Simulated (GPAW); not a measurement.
# BN: convergence and level of theory in optics

How far do the settings move the optical read-outs of BN? The cell comes from an older database entry, whose edges can differ from later determinations, mostly by under a per cent.

Calculated with GPAW 26.7.0; DFT, PBE, plane-wave PAW (GPAW data sets), scalar-relativistic, RPA, optical limit.

Report form: the programs' logs are mostly left out.

The database entry behind the starting cell differs from later determinations by our own check (about 0.3 % short, minor phase), so it need not match the best structure at ambient conditions.

## 1. Starting point

It takes space group P6_3/mmc (No. 194, hexagonal). Conventional cell: a = 2.498 Å, b = 2.498 Å, c = 6.636 Å, α = 90.00°, β = 90.00°, γ = 120.00°. Nearest to N lie 3 B at 1.44 Å. B has 3 N at 1.44 Å nearest. Farther neighbours and most contacts between anions are not listed.

As a file:

```
N B
1.0
     2.49824    0.00000    0.00000
    -1.24912    2.16354    0.00000
     0.00000    0.00000    6.63570
N B
2 2
Cartesian
  1.2491 0.7212 1.6589
  0.0000 1.4424 4.9768
  1.2491 0.7212 4.9768
  0.0000 1.4424 1.6589
```

## 2. Ground state

The self-consistent density comes first; it also tells whether there is a gap, which decides the occupations and the need for a Drude term.

This step: DFT, PBE, plane-wave PAW (GPAW data sets), scalar-relativistic, ground state (GPAW 26.7.0).

File gs.py:

```python
from ase import Atoms
from ase.dft.bandgap import bandgap
from gpaw import GPAW, PW, FermiDirac

atoms = Atoms(['N', 'N', 'B', 'B'],
              cell=[[2.498240000029, 0.000000000000, 0.000000000000],
                    [-1.249120000014, 2.163539304775, 0.000000000000],
                    [0.000000000000, 0.000000000000, 6.635700000000]],
              scaled_positions=[[0.666666666667, 0.333333333333, 0.250000000000],
                                [0.333333333333, 0.666666666667, 0.750000000000],
                                [0.666666666667, 0.333333333333, 0.750000000000],
                                [0.333333333333, 0.666666666667, 0.250000000000]],
              pbc=[True, True, True])
atoms.calc = GPAW(mode=PW(500), xc='PBE', kpts={'size': (10, 10, 4), 'gamma': True},
                  occupations=FermiDirac(0.05), maxiter=150, txt='gs.txt')
print('energy (eV)', atoms.get_potential_energy())
print('Fermi level (eV)', atoms.calc.get_fermi_level())
print('valence electrons', atoms.calc.get_number_of_electrons())
print('gap (eV)', bandgap(atoms.calc, output=None)[0])
print('direct gap (eV)', bandgap(atoms.calc, direct=True, output=None)[0])
atoms.calc.write('gs.gpw')
```

Command:

```bash
> OMP_NUM_THREADS=1 python gs.py
```

It took 10 s on 1 thread of Arm Neoverse V2, shared host; peak memory 0.14 GiB.

Numbers from this step:

* energy: -33.99 eV
* Fermi energy: 5.168 eV
* gap on the k-mesh: 4.217 eV
* direct gap on the mesh: 4.668 eV
* electrons: 16

There is a gap, 4.22 eV on this mesh (points off the mesh can give less), so no carriers' term is needed.

## 3. Bands for the response

At the fixed density, many empty bands are solved on the mesh of the response, since the spectrum sums over them.

This step: DFT, PBE, plane-wave PAW (GPAW data sets), scalar-relativistic, bands at fixed density (GPAW 26.7.0).

File nscf.py:

```python
from ase.dft.bandgap import bandgap
from gpaw import GPAW, FermiDirac

calc = GPAW('gs.gpw').fixed_density(kpts={'size': (14, 14, 5), 'gamma': True}, nbands=34, convergence={'bands': 28},
                                    occupations=FermiDirac(0.001), txt='nscf.txt')
print('gap (eV)', bandgap(calc, output=None)[0])
print('direct gap (eV)', bandgap(calc, direct=True, output=None)[0])
print('top band over the Fermi level (eV)', min(calc.get_eigenvalues(kpt=k)[27] for k in range(len(calc.get_ibz_k_points()))) - calc.get_fermi_level())
calc.write('full.gpw', mode='all')
```

Command:

```bash
> OMP_NUM_THREADS=1 python nscf.py
```

The job ended after 44 s (1 thread; peak memory 0.21 GiB).

This step gave:

```
gap on the k-mesh      : 4.236 eV
direct gap on the mesh : 4.661 eV
```

## 4. Dielectric function, RPA

Transitions between filled and empty bands, summed over the zone, give the optical response, so mesh, band count and broadening shape it.

The induced potential is part of this response.

This step: DFT, PBE, plane-wave PAW (GPAW data sets), scalar-relativistic, RPA, optical limit (GPAW 26.7.0).

File df.py:

```python
from gpaw.response.df import DielectricFunction

df = DielectricFunction('full.gpw', frequencies={'type': 'nonlinear', 'domega0': 0.03, 'omega2': 8},
                        ecut=60,
                        eta=0.2,
                        nbands=28,
                        txt='df.txt')
for direction in ['x', 'z']:
    df.get_dielectric_function(xc='RPA', direction=direction, filename=f'df_{direction}.csv')
```

Command:

```bash
> OMP_NUM_THREADS=1 python df.py
```

It took 7.5 s on 1 thread; peak memory 0.23 GiB.

Numbers from this step:

```
electronic dielectric constant ε∞, mean over x, y and z (by symmetry where fewer were run) : 3.927
main peak of Im epsilon, first axis                                                        : 5.570 eV
```

Values under the direct gap are tails of Lorentzian lines. The Im ε by photon energy; read off at these points:

```csv
photon energy (eV),E ∥ x,E ∥ z
0.00,0,0
0.50,0.0143,0.00330
1.00,0.0299,0.00683
1.50,0.0484,0.0109
2.00,0.0726,0.0159
2.50,0.107,0.0229
3.00,0.162,0.0335
3.50,0.265,0.0533
4.00,0.516,0.105
4.50,1.70,0.395
5.00,5.05,1.07
5.50,9.22,0.940
5.56,9.44,0.970
6.00,8.30,0.748
6.50,5.40,0.611
7.00,2.79,0.446
7.50,2.19,0.393
8.00,1.80,0.468
8.50,1.08,0.442
9.00,1.00,0.671
9.50,0.816,1.91
10.00,0.688,3.57
10.31,0.755,5.07
10.50,0.765,4.00
11.00,0.766,2.89
11.50,0.841,2.23
12.00,0.945,2.05
12.50,1.35,1.31
13.00,3.18,1.23
13.50,6.04,1.19
14.00,7.50,1.48
14.13,7.66,1.52
14.50,6.22,1.42
15.00,4.83,2.07
15.25,3.74,2.30
15.50,3.91,2.14
16.00,3.04,1.40
16.50,3.66,0.916
16.75,4.20,0.767
17.00,2.95,0.819
17.50,2.07,0.561
18.00,2.21,0.714
18.50,1.83,1.21
19.00,2.00,1.10
19.50,1.63,1.02
20.00,1.37,1.03
20.50,1.46,1.06
21.00,1.30,0.855
21.50,1.07,0.684
```

## 5. ALDA kernel

The adiabatic LDA kernel adds short-range exchange and correlation to the response; in crystals it binds no excitons.

This step: DFT, PBE, plane-wave PAW (GPAW data sets), scalar-relativistic, linear-response TDDFT with the ALDA kernel, optical limit (GPAW 26.7.0).

Edit df.py of step 4 so:

```diff
@@ -8,2 +8,2 @@
 for direction in ['x', 'z']:
-    df.get_dielectric_function(xc='RPA', direction=direction, filename=f'df_{direction}.csv')
+    df.get_dielectric_function(xc='ALDA', direction=direction, filename=f'df_{direction}.csv')
```

Command:

```bash
> OMP_NUM_THREADS=1 python df.py
```

Elapsed: 9.1 s, on 1 thread; peak memory 0.33 GiB.

Numbers from this step:

```
electronic dielectric constant ε∞, mean over x, y and z (by symmetry where fewer were run) : 4.027
main peak of Im epsilon, first axis                                                        : 5.555 eV
```

The runs together, line E ∥ x. Im ε, E ∥ x against photon energy; read off at these points:

```csv
photon energy (eV),base run,ALDA kernel
0.00,0,0
0.50,0.0143,0.0149
1.00,0.0299,0.0311
1.50,0.0484,0.0505
2.00,0.0726,0.0758
2.50,0.107,0.112
3.00,0.162,0.170
3.50,0.265,0.279
4.00,0.516,0.547
4.50,1.70,1.83
5.00,5.05,5.41
5.50,9.22,9.75
5.56,9.44,9.91
6.00,8.30,8.43
6.50,5.40,5.40
7.00,2.79,2.76
7.50,2.19,2.21
8.00,1.80,1.79
8.50,1.08,1.09
9.00,1.00,1.01
9.50,0.816,0.825
10.00,0.688,0.695
10.50,0.765,0.771
11.00,0.766,0.787
11.50,0.841,0.865
12.00,0.945,0.982
12.50,1.35,1.41
13.00,3.18,3.45
13.50,6.04,6.38
14.00,7.50,7.71
14.13,7.66,7.82
14.50,6.22,6.29
15.00,4.83,4.90
15.50,3.91,3.90
16.00,3.04,3.06
16.50,3.66,3.71
16.75,4.20,4.19
17.00,2.95,2.91
17.50,2.07,2.07
18.00,2.21,2.20
18.50,1.83,1.84
19.00,2.00,1.97
19.50,1.63,1.59
20.00,1.37,1.33
20.50,1.46,1.42
21.00,1.30,1.24
21.50,1.07,1.02
```

ε∞ goes from 3.93 to 4.03 and the main peak goes from 5.57 to 5.55 eV, at about the same cost with the bands' step included (this step alone took 9.1 s, against 7.5 s).

## 6. What came out

* electronic dielectric constant ε∞, mean over x, y and z (by symmetry where fewer were run) (RPA): 3.93
* main peak of Im epsilon, first axis: 5.57 eV

**Reading.** ε∞ moves in “ALDA kernel” (+3 %). On the mesh the gap is 4.24 eV and the least direct gap 4.66 eV, so on this mesh the band edges lie at different points. In the base spectrum excitons and phonon-assisted transitions are missing; PBE gaps are as a rule too small, which pulls the onset down and ε∞ up. The sum runs over mesh points, so small or evenly spaced maxima can still be ripples of the mesh. The mesh misses the corner K of the hexagonal zone, so gaps read from it can be too wide where band edges lie there.

[Machine, clock and banner lines and Python warnings are left out of the logs.]

[Logs are printed without paths, hosts, clocks, repeated set-up lines and the standing remarks that a program may print on its own settings, such as how far it seeks lower states.]

[Hosts, paths, dates, database ids (printed as entryN), source tags and the programs' standing remarks are cut or masked in the printed files.]
